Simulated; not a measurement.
**The vacancy V_O in SrO (Fm-3m) at charge +1**

One charge state (+1) of a vacancy in SrO (Fm-3m), run in a cell of 54 host atoms with 1 O taken out.

Program: an electronic-structure code. Level of theory: plane-wave PAW DFT, r2SCAN; relaxation and single points of a defect supercell at fixed charge in a uniform background. Results are calculated unless marked as measured.

## (1) The structure

The cell holds 53 atoms: 27 Sr and 26 O. Cell: a = 10.947 Å, b = 10.947 Å, c = 10.947 Å, α = 60.0°, β = 60.0°, γ = 60.0°. It derives from SrO (space group Fm-3m). Nearest the centre at fractional (0.667, 0.667, 0.333): Sr27 at 2.58 Å, Sr31 at 2.58 Å, Sr43 at 2.58 Å, Sr33 at 2.58 Å, Sr45 at 2.58 Å, Sr49 at 2.58 Å, O46 at 3.65 Å, O48 at 3.65 Å. The cell carries charge +1.

Known beforehand: the electronic dielectric constant, 3.86, and the static one, 21.43, computed on the host (DFPT, PBEsol, on the r2SCAN cell), and a cell off the functional's own equilibrium shifts the ionic part.

The cell's shortest repeat is 10.9 Å.

The total moment is held at 1 μB.

## (2) Relaxing the atoms, r2SCAN

Each atom starts 0.05 Å or so off its site in a random direction: a symmetric start keeps its symmetry, and would miss off-centre moves and Jahn–Teller distortions. Forces are taken at one point at (¼, ¼, ¼). The cell holds 1 electron fewer than the neutral one, with a uniform background that keeps it neutral on the whole. The electron count is odd, so at least one spin is unpaired; this run locks the moment at 1 μB.

qp1_M1.relax/input.yaml reads:

```yaml
crystal:
  lattice:
    - [0.0, 7.74040792, 7.74040792]
    - [7.74040792, 0.0, 7.74040792]
    - [7.74040792, 7.74040792, 0.0]
  atoms:
    - { symbol: Sr, position: [0.16666667, 0.16666667, 0.16666667] }
    - { symbol: O, position: [0.0, 0.0, 0.0] }
    - { symbol: Sr, position: [0.16666667, 0.16666667, 0.5] }
    - { symbol: O, position: [0.0, 0.0, 0.33333333] }
    - { symbol: Sr, position: [0.16666667, 0.16666667, 0.83333333] }
    - { symbol: O, position: [0.0, 0.0, 0.66666667] }
    - { symbol: Sr, position: [0.16666667, 0.5, 0.16666667] }
    - { symbol: O, position: [0.0, 0.33333333, 0.0] }
    - { symbol: Sr, position: [0.16666667, 0.5, 0.5] }
    - { symbol: O, position: [0.0, 0.33333333, 0.33333333] }
    - { symbol: Sr, position: [0.16666667, 0.5, 0.83333333] }
    - { symbol: O, position: [0.0, 0.33333333, 0.66666667] }
    - { symbol: Sr, position: [0.16666667, 0.83333333, 0.16666667] }
    - { symbol: O, position: [0.0, 0.66666667, 0.0] }
    - { symbol: Sr, position: [0.16666667, 0.83333333, 0.5] }
    - { symbol: O, position: [0.0, 0.66666667, 0.33333333] }
    - { symbol: Sr, position: [0.16666667, 0.83333333, 0.83333333] }
    - { symbol: O, position: [0.0, 0.66666667, 0.66666667] }
    - { symbol: Sr, position: [0.5, 0.16666667, 0.16666667] }
    - { symbol: O, position: [0.33333333, 0.0, 0.0] }
    - { symbol: Sr, position: [0.5, 0.16666667, 0.5] }
    - { symbol: O, position: [0.33333333, 0.0, 0.33333333] }
    - { symbol: Sr, position: [0.5, 0.16666667, 0.83333333] }
    - { symbol: O, position: [0.33333333, 0.0, 0.66666667] }
    - { symbol: Sr, position: [0.5, 0.5, 0.16666667] }
    - { symbol: O, position: [0.33333333, 0.33333333, 0.0] }
    - { symbol: Sr, position: [0.5, 0.5, 0.5] }
    - { symbol: O, position: [0.33333333, 0.33333333, 0.33333333] }
    - { symbol: Sr, position: [0.5, 0.5, 0.83333333] }
    - { symbol: O, position: [0.33333333, 0.33333333, 0.66666667] }
    - { symbol: Sr, position: [0.5, 0.83333333, 0.16666667] }
    - { symbol: O, position: [0.33333333, 0.66666667, 0.0] }
    - { symbol: Sr, position: [0.5, 0.83333333, 0.5] }
    - { symbol: O, position: [0.33333333, 0.66666667, 0.33333333] }
    - { symbol: Sr, position: [0.5, 0.83333333, 0.83333333] }
    - { symbol: O, position: [0.33333333, 0.66666667, 0.66666667] }
    - { symbol: Sr, position: [0.83333333, 0.16666667, 0.16666667] }
    - { symbol: O, position: [0.66666667, 0.0, 0.0] }
    - { symbol: Sr, position: [0.83333333, 0.16666667, 0.5] }
    - { symbol: O, position: [0.66666667, 0.0, 0.33333333] }
    - { symbol: Sr, position: [0.83333333, 0.16666667, 0.83333333] }
    - { symbol: O, position: [0.66666667, 0.0, 0.66666667] }
    - { symbol: Sr, position: [0.83333333, 0.5, 0.16666667] }
    - { symbol: O, position: [0.66666667, 0.33333333, 0.0] }
    - { symbol: Sr, position: [0.83333333, 0.5, 0.5] }
    - { symbol: O, position: [0.66666667, 0.33333333, 0.33333333] }
    - { symbol: Sr, position: [0.83333333, 0.5, 0.83333333] }
    - { symbol: O, position: [0.66666667, 0.33333333, 0.66666667] }
    - { symbol: Sr, position: [0.83333333, 0.83333333, 0.16666667] }
    - { symbol: O, position: [0.66666667, 0.66666667, 0.0] }
    - { symbol: Sr, position: [0.83333333, 0.83333333, 0.5] }
    - { symbol: Sr, position: [0.83333333, 0.83333333, 0.83333333] }
    - { symbol: O, position: [0.66666667, 0.66666667, 0.66666667] }
  host:
    repeats: [3, 3, 3]
    atoms:
      - { symbol: Sr, position: [0.5, 0.5, 0.5] }
      - { symbol: O, position: [0.0, 0.0, 0.0] }
total_charge: 1
basis:
  ecutwfc: 500
  xc_grid: 2
hamiltonian:
  xc: r2scan
  pseudopotentials: { kind: paw, paw: { folder: soft_1 } }
kpoints:
  mp_grid: { grid: [1, 1, 1], shift: [0.25, 0.25, 0.25] }
magnetization:
  spin_polarized: true
  initial_magnetization: 1
  spin_locking: { lock_magnetization: hard }
scf:
  occupations: { method: fixed }
  max_iter: 60
output:
  forces: true
  charged_corrections:
    epsilon: 3.86
    static_epsilon: 21.43
    defect_position: [0.666667, 0.666667, 0.333333]
relax:
  f_tol: 0.02
  max_steps: 80
  random_displacement: { amplitude: 0.05, seed: 174 }
checkpoint:
  write: "../qp1_M1.relax.run"
  compress: false
  write_wavefunctions: true
  write_every: 100000
```

Launch:

```
dft run input.yaml --threads 8 --pin off --max-ram 15073MiB --backend cpu --events-out ev --progress --plain --runs-dir out
```

Numbers of over 12 decimals in the logs are rounded to 6 here.

The program printed:

```text
[... repeated set-up lines and file paths are left out, and long positions are rounded to six places ...]
Warning: This run holds its total moment fixed (magnetization.spin_locking.lock_magnetization: hard) and mixes its density by anderson or broyden (scf.mixing.algorithm, typed or taken by auto). [...]
Engine: dft, x86_64-unknown-linux-gnu
Pseudopotentials: kind: paw
Pseudopotential: Sr, paw, valence charge 10, recommended cutoff 500 eV (meta_gga), soft_1/Sr.paw
Pseudopotential: O, paw, valence charge 6, recommended cutoff 500 eV (meta_gga), soft_1/O.paw
Functional definition: r2SCAN
  parameter k0 = 0.174
  parameter k1 = 0.065
  parameter a1 = 4.9479
  exchange = r2scan_x(k0 = k0, k1 = k1, a1 = a1)
  correlation = r2scan_c
Crystal: 53 atoms, lattice volume = 927.516 Å³
Basis set: ecut = 500 eV, 23505 PW (Γ), exchange–correlation on 160×160×160 points (8 copies of the dense FFT grid, shifted against one another)
Bands: 266, of which v1, the nominal top of the filled ones, is band 213 counted from 1 (212 counted from 0)
Symmetry: 1 space group operations
k-points: 1
Non-local potential: Sr, projectors of the file, l = 0: 3, l = 1: 2, l = 2: 2
Non-local potential: O, projectors of the file, l = 0: 2, l = 1: 2, l = 2: 1
PAW form: soft (Blöchl's): semilocal exchange-correlation on the pseudo side does not see the compensation charge
PAW frozen core: Sr, regenerated for the run's functional (the file was generated under x = pbe(κ = 0.804, μ = 0.219515), c = pbe(β = 0.066725))
PAW frozen core: O, regenerated for the run's functional (the file was generated under x = pbe(κ = 0.804, μ = 0.219515), c = pbe(β = 0.066725))
PAW one-centre angular grid: Sr, 302 points (default); XC on 160 Gauss nodes
PAW one-centre angular grid: O, 302 points (default); XC on 160 Gauss nodes
Initial density: superposition of atomic densities (chi_scale 0.1, normalization cell, long waves kept (reshape's long-wave potential 0.29 eV rms))
Starting moments: Σ|m| = 1 μB on 53 of 53 sites
Initial wavefunctions: pseudopotential atomic-orbital guess
Functional: x = r2scan, c = r2scan; τ floored in thin density (d = 2e-4 eV/Å³)
SCF iter   1: F=—  HF=-110868.206612 eV  |F-HF|=—  |Δ(HF+E_count)|=         —  Δρ=3.69e-2 (↑3.69e-2 ↓3.68e-2)  dr2=4.19e1  dr2_τ=4.65e-1  dr2_m=4.49e-2  M=1.000 μB ∫|m|=1.080 μB  β_m=1.20  ethr=3.10e-3  ⟨swp⟩=14.0  Hψ=2816  notcnv=0  defer=104
preconditioner: auto → Resta (q_TF=auto, 2.396 Å⁻¹)  ε∞=3.1  [insulator: Δε(μ)=0.676 eV  Ē_g=16.031 eV  n_scr=180 (ndim 8)  ℏωp=23.5 eV  f_vac=0.000  ε∞_Penn≈3.1]
spin=Collinear: Resta preconditioning applied to the charge; magnetization (m = ρ↑ − ρ↓) channel mixes plain (no charge-response kernel on spin).
SCF iter   2: F=—  HF=-110866.097175 eV  |F-HF|=—  |Δ(HF+E_count)|=    2.11e0  Δρ=1.59e-2 (↑1.59e-2 ↓1.57e-2)  dr2=9.81e0  dr2_τ=1.70e-1  dr2_m=3.03e-3  M=1.000 μB ∫|m|=1.153 μB  β_m=1.20  ethr=3.10e-3  ⟨swp⟩=4.5  Hψ=1114  notcnv=0  defer=99  κ⁻¹=1.0e0(r=1)
SCF iter   3: F=—  HF=-110866.445557 eV  |F-HF|=—  |Δ(HF+E_count)|=   3.48e-1  Δρ=1.03e-2 (↑1.03e-2 ↓1.03e-2)  dr2=4.71e0  dr2_τ=3.94e-2  dr2_m=1.74e-4  M=1.000 μB ∫|m|=1.099 μB  β_m=1.20  ethr=2.31e-3  ⟨swp⟩=2.5  Hψ=454  notcnv=0  defer=100  κ⁻¹=3.6e-2(r=2)
SCF iter   4: F=—  HF=-110867.721759 eV  |F-HF|=—  |Δ(HF+E_count)|=    1.28e0  Δρ=3.46e-3 (↑3.46e-3 ↓3.43e-3)  dr2=4.59e-1  dr2_τ=4.47e-3  dr2_m=5.28e-4  M=1.000 μB ∫|m|=1.051 μB  β_m=1.20  ethr=1.11e-3  ⟨swp⟩=4.5  Hψ=791  notcnv=0  defer=102  κ⁻¹=7.7e-3(r=3)
SCF iter   5: F=—  HF=-110867.810802 eV  |F-HF|=—  |Δ(HF+E_count)|=   8.90e-2  Δρ=2.00e-3 (↑1.94e-3 ↓2.00e-3)  dr2=9.49e-2  dr2_τ=1.70e-3  dr2_m=5.22e-5  M=1.000 μB ∫|m|=1.042 μB  β_m=1.20  ethr=1.08e-4  ⟨swp⟩=5.0  Hψ=927  notcnv=0  defer=103  κ⁻¹=6.7e-4(r=4)
SCF iter   6: F=—  HF=-110867.847961 eV  |F-HF|=—  |Δ(HF+E_count)|=   3.72e-2  Δρ=5.35e-4 (↑5.35e-4 ↓4.45e-4)  dr2=5.78e-3  dr2_τ=1.38e-4  dr2_m=1.81e-4  M=1.000 μB ∫|m|=1.055 μB  β_m=1.20  ethr=2.23e-5  ⟨swp⟩=5.0  Hψ=776  notcnv=0  defer=103  κ⁻¹=1.8e-4(r=5)
SCF iter   7: F=—  HF=-110867.852391 eV  |F-HF|=—  |Δ(HF+E_count)|=   4.43e-3  Δρ=2.19e-4 (↑2.09e-4 ↓2.19e-4)  dr2=1.07e-3  dr2_τ=2.71e-5  dr2_m=8.41e-6  M=1.000 μB ∫|m|=1.043 μB  β_m=1.20  ethr=1.36e-6  ⟨swp⟩=3.0  Hψ=858  notcnv=0  defer=103  κ⁻¹=2.6e-5(r=6)
SCF iter   8: F=—  HF=-110867.852583 eV  |F-HF|=—  |Δ(HF+E_count)|=   1.92e-4  Δρ=1.36e-4 (↑1.36e-4 ↓1.27e-4)  dr2=3.15e-4  dr2_τ=9.87e-6  dr2_m=2.95e-6  M=1.000 μB ∫|m|=1.041 μB  β_m=1.20  ethr=2.52e-7  ⟨swp⟩=2.5  Hψ=765  notcnv=0  defer=103  κ⁻¹=7.4e-6(r=7)
SCF iter   9: F=—  HF=-110867.852809 eV  |F-HF|=—  |Δ(HF+E_count)|=   2.26e-4  Δρ=4.56e-5 (↑4.44e-5 ↓4.56e-5)  dr2=3.35e-5  dr2_τ=1.22e-6  dr2_m=3.44e-7  M=1.000 μB ∫|m|=1.041 μB  β_m=1.20  ethr=7.42e-8  ⟨swp⟩=2.0  Hψ=763  notcnv=0  defer=103  κ⁻¹=9.8e-7(r=8)
SCF iter  10: F=—  HF=-110867.852820 eV  |F-HF|=—  |Δ(HF+E_count)|=   1.08e-5  Δρ=2.24e-5 (↑2.24e-5 ↓2.19e-5)  dr2=1.14e-5  dr2_τ=2.56e-7  dr2_m=3.44e-8  M=1.000 μB ∫|m|=1.041 μB  β_m=1.20  ethr=2.35e-9  ⟨swp⟩=4.5  Hψ=1630  notcnv=0  κ⁻¹=9.5e-7(r=8)
SCF iter  11: F=-110867.852824 eV  HF=-110867.852825 eV  |F-HF|=1.37e-7  |Δ(HF+E_count)|=   4.32e-6  Δρ=5.38e-6 (↑5.38e-6 ↓5.15e-6)  dr2=6.00e-7  dr2_τ=2.46e-8  dr2_m=2.12e-8  M=1.000 μB ∫|m|=1.041 μB  ethr=2.35e-9  ⟨swp⟩=4.0  Hψ=1564  notcnv=0
SCF 1 converged in 11 iterations: F = -110867.852824 eV  dr2 = 6.00e-7
  greatest PAW one-centre occupation: 0.989 electrons in one spin orbital (limit 2), on the Sr atom at site 42 (counted from 0), in its partial waves of l = 0
relax step   1: F+E_penalty+E_count = -110867.85282443 eV  Δ(F+E_penalty+E_count) = +0.000e0 eV  max|allowed force component| = 1.397e0 eV/Å  Δτ_max = 0.0000 Å  (11 SCF iters, dr2 threshold 1.00e-5 eV, accepted)
[... the SCF cycles and remarks between the steps are left out from here to the last step ...]
relax step   2: F+E_penalty+E_count = -110868.41542601 eV  Δ(F+E_penalty+E_count) = -5.626e-1 eV  max|allowed force component| = 8.467e-1 eV/Å  Δτ_max = 0.1949 Å  (7 SCF iters, dr2 threshold 1.00e-4 eV, accepted)
relax step   3: F+E_penalty+E_count = -110868.72978374 eV  Δ(F+E_penalty+E_count) = -3.144e-1 eV  max|allowed force component| = 1.991e-2 eV/Å  Δτ_max = 0.0677 Å  (7 SCF iters, dr2 threshold 4.48e-5 eV, accepted)
iter 1 solved again at ethr=3.56e-9 eV; its pass at ethr=3.10e-3 eV (dr2=1.51e-5 eV) is discarded
SCF iter   1: F=—  HF=-110868.729782 eV  |F-HF|=—  |Δ(HF+E_count)|=         —  Δρ=2.81e-5 (↑2.75e-5 ↓2.81e-5)  dr2=1.51e-5  dr2_τ=3.63e-7  dr2_m=5.64e-8  M=1.000 μB ∫|m|=1.037 μB  β_m=1.20  ethr=3.56e-9  ⟨swp⟩=1.0  Hψ=1403  notcnv=0  defer=101
SCF iter   2: F=—  HF=-110868.729783 eV  |F-HF|=—  |Δ(HF+E_count)|=   1.59e-6  Δρ=2.02e-5 (↑2.02e-5 ↓2.01e-5)  dr2=8.55e-6  dr2_τ=1.83e-7  dr2_m=2.00e-9  M=1.000 μB ∫|m|=1.037 μB  β_m=1.20  ethr=3.56e-9  ⟨swp⟩=2.0  Hψ=596  notcnv=0  defer=101  κ⁻¹=1.0e0(r=1)
SCF iter   3: F=—  HF=-110868.729787 eV  |F-HF|=—  |Δ(HF+E_count)|=   3.36e-6  Δρ=4.25e-6 (↑4.25e-6 ↓3.99e-6)  dr2=6.50e-7  dr2_τ=6.41e-9  dr2_m=1.98e-8  M=1.000 μB ∫|m|=1.037 μB  β_m=1.20  ethr=2.01e-9  ⟨swp⟩=2.0  Hψ=755  notcnv=0  defer=102  κ⁻¹=1.8e-2(r=2)
SCF iter   4: F=—  HF=-110868.729787 eV  |F-HF|=—  |Δ(HF+E_count)|=   2.12e-8  Δρ=2.80e-6 (↑2.73e-6 ↓2.80e-6)  dr2=3.17e-7  dr2_τ=2.04e-9  dr2_m=1.25e-9  M=1.000 μB ∫|m|=1.037 μB  β_m=1.20  ethr=1.53e-10  ⟨swp⟩=2.0  Hψ=697  notcnv=0  defer=102  κ⁻¹=7.4e-3(r=3)
SCF iter   5: F=—  HF=-110868.729787 eV  |F-HF|=—  |Δ(HF+E_count)|=   5.12e-9  Δρ=8.14e-7 (↑8.14e-7 ↓8.06e-7)  dr2=2.12e-8  dr2_τ=3.67e-10  dr2_m=4.32e-10  M=1.000 μB ∫|m|=1.037 μB  β_m=1.20  ethr=2.35e-11  ⟨swp⟩=3.0  Hψ=1869  notcnv=0  κ⁻¹=8.8e-4(r=4)
SCF iter   6: F=-110868.729787 eV  HF=-110868.729787 eV  |F-HF|=2.81e-9  |Δ(HF+E_count)|=   6.16e-9  Δρ=6.41e-7 (↑6.41e-7 ↓6.39e-7)  dr2=1.07e-8  dr2_τ=1.66e-10  dr2_m=1.78e-11  M=1.000 μB ∫|m|=1.037 μB  ethr=4.99e-12  ⟨swp⟩=3.0  Hψ=1007  notcnv=0
SCF 4 converged in 6 iterations: F = -110868.729787 eV  dr2 = 1.07e-8
relax step   4: F+E_penalty+E_count = -110868.72978651 eV  Δ(F+E_penalty+E_count) = -2.768e-6 eV  max|allowed force component| = 1.977e-2 eV/Å  Δτ_max = 0.0000 Å  (6 SCF iters, accepted)
NSCF: frozen V_eff on 1 k-points
the band table was solved once a step of the walk had ended and its energy, with any forces and stress, was formed, with the checks that follow a solve (2801 applications of the Hamiltonian). They found nothing against the state; [...]
iter 1 solved again at ethr=2.55e-12 eV; its pass at ethr=3.10e-3 eV (dr2=1.08e-8 eV) is discarded
SCF iter   1: F=—  HF=-110868.729787 eV  |F-HF|=—  |Δ(HF+E_count)|=         —  Δρ=6.38e-7 (↑6.38e-7 ↓6.36e-7)  dr2=1.06e-8  dr2_τ=1.66e-10  dr2_m=1.77e-11  M=1.000 μB ∫|m|=1.037 μB  β_m=1.20  ethr=2.55e-12  ⟨swp⟩=2.0  Hψ=1710  notcnv=0
SCF iter   2: F=-110868.729787 eV  HF=-110868.729787 eV  |F-HF|=1.02e-9  |Δ(HF+E_count)|=  3.35e-10  Δρ=4.62e-7 (↑4.62e-7 ↓4.61e-7)  dr2=5.62e-9  dr2_τ=8.71e-11  dr2_m=1.28e-12  M=1.000 μB ∫|m|=1.037 μB  ethr=2.49e-12  ⟨swp⟩=2.0  Hψ=908  notcnv=0
SCF 5 converged in 2 iterations: F = -110868.729787 eV  dr2 = 5.62e-9
NSCF: frozen V_eff on 1 k-points
the band table was solved once a step of the walk had ended and its energy, with any forces and stress, was formed, with the checks that follow a solve (1899 applications of the Hamiltonian). They found nothing against the state; [...]
SCF converged after 2 iterations
Stability not checked: this state was not tested for a lower state beside it, because the mixer in use, unlike msr1, does not test its closes by its own steps (another_mixer; see scf.mixing.algorithm and scf.lower_state_search)
Magnetization: 1.0000 μB (213.0000 up, 212.0000 down)
Absolute magnetization: 1.0360 μB (∫|ρ↑−ρ↓|, with the PAW one-centre terms)
Spin contamination: 0.0010 ħ² per cell (⟨S²⟩ above its minimum at these occupations)
Per-site moments (μB) at R_I (Å): [(0.000286594, 1.061003), (0.00510949, 1.014463), (0.000287454, 1.061768), [... 50 left out ...]
Free energy (F): -110868.729787 eV
Harris-Foulkes:  -110868.729787 eV  (|F-HF|=1.02e-9)
Internal energy: -110868.729787 eV  (E = F + TS)
E sigma→0 (E₀):  -110868.729787 eV
Fermi energy:    9.253832 (↑ 9.253832, ↓ 7.414919) eV
--- Per-component energies (eV) ---
  E_band       = -1955.601472
  E_kinetic    = 10768.850588
  E_local      = -24204.744377  (includes V_loc(G=0)·N_el)
  E_nonlocal   = 7620.515237
  E_hartree    = 6551.640796
  E_xc         = -6347.334145
  E_vxc        = -7330.731098  (∫ρ·V_xc dr)
  E_paw        = -77495.137923  (= ΣΔE_a)
  E_vpaw       = -2332.538657  (= ΣTr[D̂ρ^β])
  E_aug_tail   = 0.007256  (compensation charges beyond the density's cutoff)
  E_vtau       = 419.757448  (kinetic-family band-sum trace: ∫τ·v_τ [+ j·A + Jᵃ·Aᵃ] dr)
  E_ewald      = -27757.753772
  E_core_change = -4.773447  (= ΣΔE_core)
  E_smearing   = -0.000000  (= −TS)
  E_closure    = 0.000000  (closes the sum)
  E_deformation_potential = 18.475158  (in the stress; not in F)
  Σ components = -110868.729787   (vs F -110868.729787, Δ=0.00e0)
--- Forces (eV/Å), atoms counted from 1 ---
  atom   1  Sr    -0.00322616     0.00014737     0.00622317
  atom   2  O      0.00035392     0.00100344    -0.01772621
  [... 24 atoms left out ...]
  atom  27  Sr     0.00001395    -0.00654740     0.00999251
  [... 3 atoms left out ...]
  atom  31  Sr    -0.00182334    -0.00195529    -0.00462269
  [... 1 atom left out ...]
  atom  33  Sr    -0.00144871    -0.00022786     0.00832162
  [... 2 atoms left out ...]
  atom  36  O     -0.01430504    -0.00170399     0.00955665
  [... 3 atoms left out ...]
  atom  40  O     -0.01505157    -0.00201140    -0.01981770
  [... 2 atoms left out ...]
  atom  43  Sr     0.00499963    -0.00407690    -0.00146890
  [... 1 atom left out ...]
  atom  45  Sr     0.00392137    -0.00635568     0.01395499
  [... 2 atoms left out ...]
  atom  48  O     -0.00227927    -0.00818552    -0.00028254
  atom  49  Sr     0.00639939     0.00474705     0.00047687
  [... 3 atoms left out ...]
  atom  53  O     -0.01138464    -0.00995324    -0.00400296
  max |Σ_I F_I| component: 2.27e-3 eV/Å
--- Charged-cell corrections in eV (Makov–Payne, q = +1.000 e, ε = 21.430) ---
  F (periodic)     = -110868.729787  (uncorrected; the corrections below are reported, never added to it)
  E_corr1          = +0.099502  (monopole, q²α_M/2εL)
  F Makov-Payne    = -110868.630284  (F + E_corr1; no measured alignment; for a localised charge, not one spread in a band: unchecked)
  no potential alignment in this run, which stands beside a crystal: run the host's input off dft write-host-input, and read the two finished runs by dft place-levels (neither reads a slab, a wire or a sheet, whose cell leaves a vacuum)
--- Band table (eV) ---
  k-point 0 ↑: bands = ["-26.0210", "-25.9900", "-25.9865", "-25.9859", [... 258 left out ...] "15.4540", "15.4772", "15.4859", "15.4864"]
  k-point 0 ↓: bands = ["-25.9969", "-25.9662", "-25.9621", "-25.9615", [... 258 left out ...] "15.4550", "15.4798", "15.4893", "15.4897"]
--- Relaxed structure (4 steps of the walk, 4 accepted, 0 SCFs on fresh bases) ---
  F+E_penalty+E_count = -110868.72978651 eV   max|allowed force component| = 1.977e-2 eV/Å
  atoms:
    - { symbol: Sr, position: [0.166311, 0.166831, 0.167514] }
    - { symbol: O, position: [-0.000339, 0.000121, -8.620963964958673e-7] }
    [... 24 atoms left out ...]
    - { symbol: Sr, position: [0.491954, 0.492228, 0.507904] }
    [... 3 atoms left out ...]
    - { symbol: Sr, position: [0.491971, 0.841172, 0.159018] }
    [... 1 atom left out ...]
    - { symbol: Sr, position: [0.491963, 0.841138, 0.508014] }
    [... 2 atoms left out ...]
    - { symbol: O, position: [0.335023, 0.666881, 0.664836] }
    [... 3 atoms left out ...]
    - { symbol: O, position: [0.666527, -0.001724, 0.333450] }
    [... 2 atoms left out ...]
    - { symbol: Sr, position: [0.840719, 0.492305, 0.159059] }
    [... 1 atom left out ...]
    - { symbol: Sr, position: [0.840730, 0.492272, 0.508007] }
    [... 2 atoms left out ...]
    - { symbol: O, position: [0.666472, 0.335700, 0.664618] }
    - { symbol: Sr, position: [0.840856, 0.841203, 0.159022] }
    [... 3 atoms left out ...]
    - { symbol: O, position: [0.666458, 0.666959, 0.664698] }
```

It took 96 s on 8 threads of Intel Xeon Platinum 8375C at 2.90GHz (Ice Lake), shared host; peak memory 3.9 GiB.

Step by step:

```csv
step,energy less that of the first step (eV),largest force component (eV/Å)
1,0.0000,1.3969
2,-0.5626,0.8467
3,-0.8770,0.0199
4,-0.8770,0.0198
```

The atoms that moved most (Å, from the sites as typed, ahead of the random displacement, the mean shift of all atoms taken out):

```csv
atom,dx,dy,dz,length
Sr27,-0.001,0.000,-0.122,0.122
Sr43,-0.121,0.000,-0.002,0.121
Sr45,0.000,0.121,-0.002,0.121
Sr33,0.120,0.001,-0.001,0.120
Sr31,-0.001,-0.120,-0.001,0.120
Sr49,0.000,0.000,0.120,0.120
O48,0.000,-0.016,0.018,0.024
O14,0.016,0.000,-0.015,0.022
```

The largest force component ends at 0.0198 eV/Å, within the tolerance of 0.02 eV/Å. The energy fell by 0.88 eV, counted from the randomly displaced start.

Neighbours of the ideal centre at the end:

```csv
atom,distance (Å)
Sr43,2.699
Sr49,2.699
Sr45,2.699
Sr31,2.701
Sr27,2.703
Sr33,2.703
O10,3.625
O14,3.625
O48,3.625
O46,3.627
O50,3.627
O16,3.627
O38,3.628
O53,3.628
O36,3.630
O34,3.630
```

(Part 1 of 2 ends here.)

[Logs are printed without paths, hosts, clocks, repeated set-up lines and the standing remarks that a program may print on its own settings, such as how far it seeks lower states.]

[Hosts, paths, dates, database ids (printed as entryN), source tags and the programs' standing remarks are cut or masked in the printed files.]

[A defect's name tells the site on which it was built; relaxed atoms can leave that site.]

[For some hosts the program warned that the k-mesh of the response run may be too coarse for force constants and the static dielectric constant; such warnings are not shown here.]
